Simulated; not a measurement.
**V_S (site 2) in SrAl2S4 (Cccm), charge 0**

Wanted: the geometry of V_S (site 2) at charge 0 in SrAl2S4 (Cccm), and the states that it brings. We take a cell of 56 host atoms with 1 S taken out.

Main program and level: unnamed code; plane-wave PAW DFT, PBEsol; relaxation and single points of a defect supercell.

## 1. The structure

The cell holds 55 atoms: 8 Sr, 16 Al and 31 S. Its edges and angles: a = 14.695 Å, b = 11.978 Å, c = 11.937 Å, α = 75.8°, β = 52.2°, γ = 52.0°. It derives from SrAl2S4 (space group Cccm). Nearest the centre at fractional (0.417, 0.417, 0.833): Al12 at 2.27 Å, Al14 at 2.27 Å, Sr6 at 3.11 Å, Sr8 at 3.11 Å, S48 at 3.44 Å, S52 at 3.45 Å, S49 at 3.45 Å, S30 at 3.75 Å.

The host's dielectric constants go in as inputs: (5.15, 4.65, 4.64) for the electrons alone, (9.32, 8.46, 7.92) with the ions, from a response run on this crystal (DFPT, PBEsol) at that run's own cell.

The cell's shortest repeat is 11.8 Å.

## 2. Geometry, PBEsol

Random displacements of about 0.05 Å break the site symmetry at the start, so that the relaxation can reach a distorted minimum if there is one. Forces are taken at one point at (¼, ¼, ¼).

File q0.relax/input.yaml:

```yaml
crystal:
  lattice:
    - [0.0, 10.36681709, 10.41477452]
    - [5.91708563, 0.0, 10.41477452]
    - [5.91708563, 10.36681709, 0.0]
  atoms:
    - { symbol: Sr, position: [0.375, 0.875, 0.125] }
    - { symbol: Sr, position: [0.375, 0.875, 0.625] }
    - { symbol: Sr, position: [0.875, 0.375, 0.125] }
    - { symbol: Sr, position: [0.875, 0.375, 0.625] }
    - { symbol: Sr, position: [0.125, 0.625, 0.375] }
    - { symbol: Sr, position: [0.125, 0.625, 0.875] }
    - { symbol: Sr, position: [0.625, 0.125, 0.375] }
    - { symbol: Sr, position: [0.625, 0.125, 0.875] }
    - { symbol: Al, position: [0.11860939, 0.88139061, 0.11981368] }
    - { symbol: Al, position: [0.11860939, 0.88139061, 0.61981368] }
    - { symbol: Al, position: [0.61860939, 0.38139061, 0.11981368] }
    - { symbol: Al, position: [0.61860939, 0.38139061, 0.61981368] }
    - { symbol: Al, position: [0.38139061, 0.61860939, 0.38018632] }
    - { symbol: Al, position: [0.38139061, 0.61860939, 0.88018632] }
    - { symbol: Al, position: [0.88139061, 0.11860939, 0.38018632] }
    - { symbol: Al, position: [0.88139061, 0.11860939, 0.88018632] }
    - { symbol: Al, position: [0.36981368, 0.13018632, 0.36860939] }
    - { symbol: Al, position: [0.36981368, 0.13018632, 0.86860939] }
    - { symbol: Al, position: [0.86981368, 0.63018632, 0.36860939] }
    - { symbol: Al, position: [0.86981368, 0.63018632, 0.86860939] }
    - { symbol: Al, position: [0.13018632, 0.36981368, 0.13139061] }
    - { symbol: Al, position: [0.13018632, 0.36981368, 0.63139061] }
    - { symbol: Al, position: [0.63018632, 0.86981368, 0.13139061] }
    - { symbol: Al, position: [0.63018632, 0.86981368, 0.63139061] }
    - { symbol: S, position: [0.32363615, 0.67636385, 0.09106717] }
    - { symbol: S, position: [0.32363615, 0.67636385, 0.59106717] }
    - { symbol: S, position: [0.82363615, 0.17636385, 0.09106717] }
    - { symbol: S, position: [0.82363615, 0.17636385, 0.59106717] }
    - { symbol: S, position: [0.17636385, 0.82363615, 0.40893283] }
    - { symbol: S, position: [0.17636385, 0.82363615, 0.90893283] }
    - { symbol: S, position: [0.67636385, 0.32363615, 0.40893283] }
    - { symbol: S, position: [0.67636385, 0.32363615, 0.90893283] }
    - { symbol: S, position: [0.34106717, 0.15893283, 0.07363615] }
    - { symbol: S, position: [0.34106717, 0.15893283, 0.57363615] }
    - { symbol: S, position: [0.84106717, 0.65893283, 0.07363615] }
    - { symbol: S, position: [0.84106717, 0.65893283, 0.57363615] }
    - { symbol: S, position: [0.15893283, 0.34106717, 0.42636385] }
    - { symbol: S, position: [0.15893283, 0.34106717, 0.92636385] }
    - { symbol: S, position: [0.65893283, 0.84106717, 0.42636385] }
    - { symbol: S, position: [0.65893283, 0.84106717, 0.92636385] }
    - { symbol: S, position: [0.41743096, 0.91743096, 0.33256904] }
    - { symbol: S, position: [0.41743096, 0.91743096, 0.83256904] }
    - { symbol: S, position: [0.91743096, 0.41743096, 0.33256904] }
    - { symbol: S, position: [0.91743096, 0.41743096, 0.83256904] }
    - { symbol: S, position: [0.08256904, 0.08256904, 0.16743096] }
    - { symbol: S, position: [0.08256904, 0.08256904, 0.66743096] }
    - { symbol: S, position: [0.58256904, 0.58256904, 0.16743096] }
    - { symbol: S, position: [0.58256904, 0.58256904, 0.66743096] }
    - { symbol: S, position: [0.08256904, 0.58256904, 0.16743096] }
    - { symbol: S, position: [0.08256904, 0.58256904, 0.66743096] }
    - { symbol: S, position: [0.58256904, 0.08256904, 0.16743096] }
    - { symbol: S, position: [0.58256904, 0.08256904, 0.66743096] }
    - { symbol: S, position: [0.41743096, 0.41743096, 0.33256904] }
    - { symbol: S, position: [0.91743096, 0.91743096, 0.33256904] }
    - { symbol: S, position: [0.91743096, 0.91743096, 0.83256904] }
  host:
    repeats: [1, 1, 1]
    atoms:
      - { symbol: Sr, position: [0.375, 0.875, 0.125] }
      - { symbol: Sr, position: [0.375, 0.875, 0.625] }
      # ... 54 more atoms of the perfect host
basis:
  ecutwfc: 420
  xc_grid: 2
hamiltonian:
  xc: pbesol
kpoints:
  mp_grid: { grid: [1, 1, 1], shift: [0.25, 0.25, 0.25] }
scf:
  occupations: { method: fixed }
  max_iter: 80
output:
  forces: true
  charged_corrections:
    epsilon: [5.15, 4.65, 4.64]
    static_epsilon: [9.32, 8.46, 7.92]
    defect_position: [0.417431, 0.417431, 0.832569]
relax:
  f_tol: 0.02
  max_steps: 80
  random_displacement: { amplitude: 0.05, seed: 1853 }
checkpoint:
  write: "../q0.relax.run"
  compress: false
  write_wavefunctions: true
  write_every: 100000
```

Run with:

```
dft run input.yaml --threads 4 --pin off --max-ram 7536MiB --backend cpu --events-out ev --progress --plain --runs-dir out
```

Numbers of over 12 decimals in the logs are rounded to 6 here.

What it wrote:

```text
[... repeated set-up lines and file paths are left out, and long positions are rounded to six places ...]
Engine: dft, aarch64-unknown-linux-gnu
Pseudopotentials: kind: paw
Pseudopotential: Sr, paw, valence charge 10, recommended cutoff 420 eV (normal), Sr.paw
Pseudopotential: Al, paw, valence charge 3, recommended cutoff 420 eV (normal), Al.paw
Pseudopotential: S, paw, valence charge 6, recommended cutoff 420 eV (normal), S.paw
Functional definition: PBEsol
  exchange = pbesol_x
  correlation = pbesol_c
Crystal: 55 atoms, lattice volume = 1277.713 Å³
Basis set: ecut = 420 eV, 24919 PW (Γ), exchange–correlation on 200×162×160 points (8 copies of the dense FFT grid, shifted against one another)
Bands: 212, of which v1, the nominal top of the filled ones, is band 157 counted from 1 (156 counted from 0)
Symmetry: 1 space group operations
k-points: 1
Non-local potential: Sr, projectors of the file, l = 0: 3, l = 1: 2, l = 2: 2
Non-local potential: Al, projectors of the file, l = 0: 2, l = 1: 2, l = 2: 1
Non-local potential: S, projectors of the file, l = 0: 2, l = 1: 2, l = 2: 2
PAW form: soft (Blöchl's): semilocal exchange-correlation on the pseudo side does not see the compensation charge
PAW frozen core: Sr, regenerated for the run's functional, and the local potential with it (the file was generated under x = pbe(κ = 0.804, μ = 0.219515), c = pbe(β = 0.066725))
PAW frozen core: Al, regenerated for the run's functional, and the local potential with it (the file was generated under x = pbe(κ = 0.804, μ = 0.219515), c = pbe(β = 0.066725))
PAW frozen core: S, regenerated for the run's functional, and the local potential with it (the file was generated under x = pbe(κ = 0.804, μ = 0.219515), c = pbe(β = 0.066725))
PAW one-centre angular grid: Sr, 110 points (default); XC on 64 Gauss nodes
PAW one-centre angular grid: Al, 110 points (default); XC on 64 Gauss nodes
PAW one-centre angular grid: S, 110 points (default); XC on 64 Gauss nodes
Initial density: superposition of atomic densities (neutral atoms: chi_scale 0, normalization atom), corrected by the library's trained network
Initial wavefunctions: pseudopotential atomic-orbital guess
Functional: x = pbesol(κ = 0.804, μ = 0.123457), c = pbesol(β = 0.046)
SCF iter   1: F=—  HF=-63840.418235 eV  |F-HF|=—  |Δ(HF+E_count)|=         —  Δρ=3.80e-3  dr2=3.50e-1  ethr=1.77e-3  ⟨swp⟩=9.0  Hψ=760  notcnv=0  defer=52
preconditioner: auto → Resta (q_TF=auto, 2.159 Å⁻¹)  ε∞=3.4  [insulator: Δε(μ)=1.941 eV  Ē_g=11.515 eV  n_scr=192 (ndim 8)  ℏωp=17.9 eV  f_vac=0.037  ε∞_Penn≈3.4]
SCF iter   2: F=—  HF=-63840.342116 eV  |F-HF|=—  |Δ(HF+E_count)|=   7.61e-2  Δρ=1.51e-3  dr2=5.15e-2  ethr=1.12e-4  ⟨swp⟩=3.0  Hψ=317  notcnv=0  defer=53
SCF iter   3: F=—  HF=-63840.335240 eV  |F-HF|=—  |Δ(HF+E_count)|=   6.88e-3  Δρ=4.56e-4  dr2=3.71e-3  ethr=1.64e-5  ⟨swp⟩=4.0  Hψ=265  notcnv=0  defer=53
SCF iter   4: F=—  HF=-63840.336578 eV  |F-HF|=—  |Δ(HF+E_count)|=   1.34e-3  Δρ=8.57e-5  dr2=1.69e-4  ethr=1.18e-6  ⟨swp⟩=3.0  Hψ=363  notcnv=0  defer=53
SCF iter   5: F=—  HF=-63840.336623 eV  |F-HF|=—  |Δ(HF+E_count)|=   4.42e-5  Δρ=3.14e-5  dr2=3.16e-5  ethr=5.39e-8  ⟨swp⟩=2.0  Hψ=258  notcnv=0  defer=53
SCF iter   6: F=-63840.336632 eV  HF=-63840.336631 eV  |F-HF|=1.21e-6  |Δ(HF+E_count)|=   8.09e-6  Δρ=9.52e-6  dr2=2.72e-6  ethr=3.18e-9  ⟨swp⟩=5.0  Hψ=680  notcnv=0
SCF 1 converged in 6 iterations: F = -63840.336632 eV  dr2 = 2.72e-6
  greatest PAW one-centre occupation: 0.986 electrons in one spin orbital (limit 2), on the Sr atom at site 3 (counted from 0), in its partial waves of l = 0
relax step   1: F+E_penalty+E_count = -63840.33663196 eV  Δ(F+E_penalty+E_count) = +0.000e0 eV  max|allowed force component| = 1.593e0 eV/Å  Δτ_max = 0.0000 Å  (6 SCF iters, dr2 threshold 1.00e-5 eV, accepted)
[... the SCF cycles and remarks between the steps are left out from here to the last step ...]
relax step   2: F+E_penalty+E_count = -63841.12858067 eV  Δ(F+E_penalty+E_count) = -7.919e-1 eV  max|allowed force component| = 5.479e-1 eV/Å  Δτ_max = 0.1986 Å  (5 SCF iters, dr2 threshold 1.00e-4 eV, accepted)
relax step   3: F+E_penalty+E_count = -63841.26809690 eV  Δ(F+E_penalty+E_count) = -1.395e-1 eV  max|allowed force component| = 1.415e-1 eV/Å  Δτ_max = 0.0996 Å  (5 SCF iters, dr2 threshold 1.88e-5 eV, accepted)
relax step   4: F+E_penalty+E_count = -63841.26530611 eV  Δ(F+E_penalty+E_count) = +2.791e-3 eV  max|allowed force component| = 1.547e-1 eV/Å  Δτ_max = 0.0718 Å  (6 SCF iters, dr2 threshold 1.34e-6 eV, rejected (line search))
relax step   5: F+E_penalty+E_count = -63841.28744570 eV  Δ(F+E_penalty+E_count) = -1.935e-2 eV  max|allowed force component| = 3.651e-2 eV/Å  Δτ_max = 0.0359 Å  (7 SCF iters, accepted)
SCF iter   1: F=—  HF=-63841.288107 eV  |F-HF|=—  |Δ(HF+E_count)|=         —  Δρ=3.39e-4  dr2=1.97e-3  ethr=4.61e-6  ⟨swp⟩=7.0  Hψ=549  notcnv=0  defer=53
SCF iter   2: F=—  HF=-63841.287644 eV  |F-HF|=—  |Δ(HF+E_count)|=   4.63e-4  Δρ=1.71e-4  dr2=3.84e-4  ethr=6.28e-7  ⟨swp⟩=2.0  Hψ=365  notcnv=0  defer=53
SCF iter   3: F=—  HF=-63841.287547 eV  |F-HF|=—  |Δ(HF+E_count)|=   9.68e-5  Δρ=3.47e-5  dr2=1.61e-5  ethr=1.22e-7  ⟨swp⟩=2.0  Hψ=315  notcnv=0  defer=52
SCF iter   4: F=—  HF=-63841.288557 eV  |F-HF|=—  |Δ(HF+E_count)|=   1.01e-3  Δρ=7.41e-6  dr2=1.22e-6  ethr=5.14e-9  ⟨swp⟩=2.0  Hψ=316  notcnv=0  defer=48
SCF iter   5: F=—  HF=-63841.288557 eV  |F-HF|=—  |Δ(HF+E_count)|=   9.53e-8  Δρ=2.50e-6  dr2=1.10e-7  ethr=3.87e-10  ⟨swp⟩=2.0  Hψ=245  notcnv=0  defer=48
SCF iter   6: F=-63841.288557 eV  HF=-63841.288557 eV  |F-HF|=3.36e-9  |Δ(HF+E_count)|=   6.26e-8  Δρ=8.28e-7  dr2=2.05e-8  ethr=3.18e-11  ⟨swp⟩=4.0  Hψ=679  notcnv=0
SCF 6 converged in 6 iterations: F = -63841.288557 eV  dr2 = 2.05e-8
relax step   6: F+E_penalty+E_count = -63841.28855713 eV  Δ(F+E_penalty+E_count) = -1.111e-3 eV  max|allowed force component| = 5.272e-3 eV/Å  Δτ_max = 0.0118 Å  (6 SCF iters, accepted)
NSCF: frozen V_eff on 1 k-points
the band table was solved once a step of the walk had ended and its energy, with any forces and stress, was formed, with the checks that follow a solve (1185 applications of the Hamiltonian). They found nothing against the state; [...]
SCF converged after 6 iterations
Free energy (F): -63841.288557 eV
Harris-Foulkes:  -63841.288557 eV  (|F-HF|=3.36e-9)
Internal energy: -63841.288557 eV  (E = F + TS)
E sigma→0 (E₀):  -63841.288557 eV
Fermi energy:    5.265727 eV
--- Per-component energies (eV) ---
  E_band       = -1021.556172
  E_kinetic    = 5669.198139
  E_local      = -10423.041689  (includes V_loc(G=0)·N_el)
  E_nonlocal   = 2673.532843
  E_hartree    = 3048.127797
  E_xc         = -5001.520456
  E_vxc        = -4490.650528  (∫ρ·V_xc dr)
  E_paw        = -46542.799544  (= ΣΔE_a)
  E_vpaw       = -546.850438  (= ΣTr[D̂ρ^β])
  E_aug_tail   = -0.000000  (compensation charges beyond the density's cutoff)
  E_ewald      = -13268.087079
  E_core_change = 3.301432  (= ΣΔE_core)
  E_smearing   = -0.000000  (= −TS)
  E_closure    = -0.000000  (closes the sum)
  Σ components = -63841.288557   (vs F -63841.288557, Δ=0.00e0)
--- Forces (eV/Å), atoms counted from 1 ---
  atom   1  Sr    -0.00107005     0.00058446     0.00144132
  atom   2  Sr    -0.00208727     0.00040017    -0.00001233
  [... 3 atoms left out ...]
  atom   6  Sr     0.00323644    -0.00190627    -0.00151480
  [... 1 atom left out ...]
  atom   8  Sr     0.00180951    -0.00442231    -0.00188507
  [... 3 atoms left out ...]
  atom  12  Al     0.00095561    -0.00161155     0.00080426
  [... 1 atom left out ...]
  atom  14  Al    -0.00527244     0.00065523     0.00122301
  [... 3 atoms left out ...]
  atom  18  Al     0.00077175    -0.00120564    -0.00474026
  [... 9 atoms left out ...]
  atom  28  S     -0.00082092    -0.00142846    -0.00065913
  [... 1 atom left out ...]
  atom  30  S     -0.00049854    -0.00199433    -0.00403778
  [... 17 atoms left out ...]
  atom  48  S      0.00209477    -0.00506511     0.00392578
  atom  49  S     -0.00019773     0.00128445     0.00214678
  [... 2 atoms left out ...]
  atom  52  S     -0.00128423     0.00416247     0.00014868
  [... 3 atoms left out ...]
  max |Σ_I F_I| component: 8.48e-6 eV/Å
--- Band table (eV) ---
  k-point 0: bands = ["-29.3348", "-29.3302", "-29.2668", "-29.2659", [... 204 left out ...] "10.4528", "10.4868", "10.5444", "10.5888"]
--- Relaxed structure (6 steps of the walk, 5 accepted, 0 SCFs on fresh bases) ---
  F+E_penalty+E_count = -63841.28855713 eV   max|allowed force component| = 5.272e-3 eV/Å
  atoms:
    - { symbol: Sr, position: [0.374574, 0.872967, 0.123624] }
    - { symbol: Sr, position: [0.376888, 0.871863, 0.625859] }
    [... 3 atoms left out ...]
    - { symbol: Sr, position: [0.117660, 0.631473, 0.878264] }
    [... 1 atom left out ...]
    - { symbol: Sr, position: [0.631795, 0.117408, 0.872285] }
    [... 3 atoms left out ...]
    - { symbol: Al, position: [0.600928, 0.391818, 0.638324] }
    [... 1 atom left out ...]
    - { symbol: Al, position: [0.391107, 0.601500, 0.869231] }
    [... 3 atoms left out ...]
    - { symbol: Al, position: [0.370319, 0.131125, 0.867970] }
    [... 9 atoms left out ...]
    - { symbol: S, position: [0.815431, 0.180930, 0.597553] }
    [... 1 atom left out ...]
    - { symbol: S, position: [0.179982, 0.815797, 0.906701] }
    [... 17 atoms left out ...]
    - { symbol: S, position: [0.586938, 0.588104, 0.663224] }
    - { symbol: S, position: [0.086248, 0.581991, 0.163654] }
    [... 2 atoms left out ...]
    - { symbol: S, position: [0.582595, 0.084891, 0.667859] }
    [... 3 atoms left out ...]
```

Wall time 70 s (4 threads of Arm Neoverse V1, shared host); peak memory 1.8 GiB.

The steps of the relaxation:

```
step  energy less that of the first step (eV)  largest force component (eV/Å)
   1                                   0.0000                          1.5927
   2                                  -0.7919                          0.5479
   3                                  -0.9315                          0.1415
   4                                  -0.9287                          0.1547
   5                                  -0.9508                          0.0365
   6                                  -0.9519                          0.0053
```

Relaxation step 4 was tried and not accepted.

The atoms that moved most (Å, from the sites as typed, ahead of the random displacement, the mean shift of all atoms taken out):

```
atom      dx      dy      dz  length
Al12   0.171   0.010  -0.067   0.184
Al14  -0.166  -0.012  -0.069   0.180
 S48   0.008   0.003   0.111   0.112
 S25  -0.082  -0.027  -0.034   0.093
 S31   0.083   0.030  -0.020   0.091
 Sr8  -0.061   0.044   0.000   0.075
 S28   0.065  -0.017  -0.030   0.074
 S30  -0.060   0.016  -0.036   0.072
```

The largest force component ends at 0.0053 eV/Å, within the tolerance of 0.02 eV/Å. The energy fell by 0.95 eV, counted from the randomly displaced start.

Neighbours of the ideal centre at the end:

```
atom  distance (Å)
Al12         2.100
Al14         2.102
 Sr6         3.178
 Sr8         3.179
 S49         3.408
 S52         3.420
 S48         3.543
 S28         3.670
 S30         3.673
```

(Part 1 of 2 ends here.)

[Logs are printed without paths, hosts, clocks, repeated set-up lines and the standing remarks that a program may print on its own settings, such as how far it seeks lower states.]

[Hosts, paths, dates, database ids (printed as entryN), source tags and the programs' standing remarks are cut or masked in the printed files.]

[A defect's name tells the site on which it was built; relaxed atoms can leave that site.]

[For some hosts the program warned that the k-mesh of the response run may be too coarse for force constants and the static dielectric constant; such warnings are not shown here.]
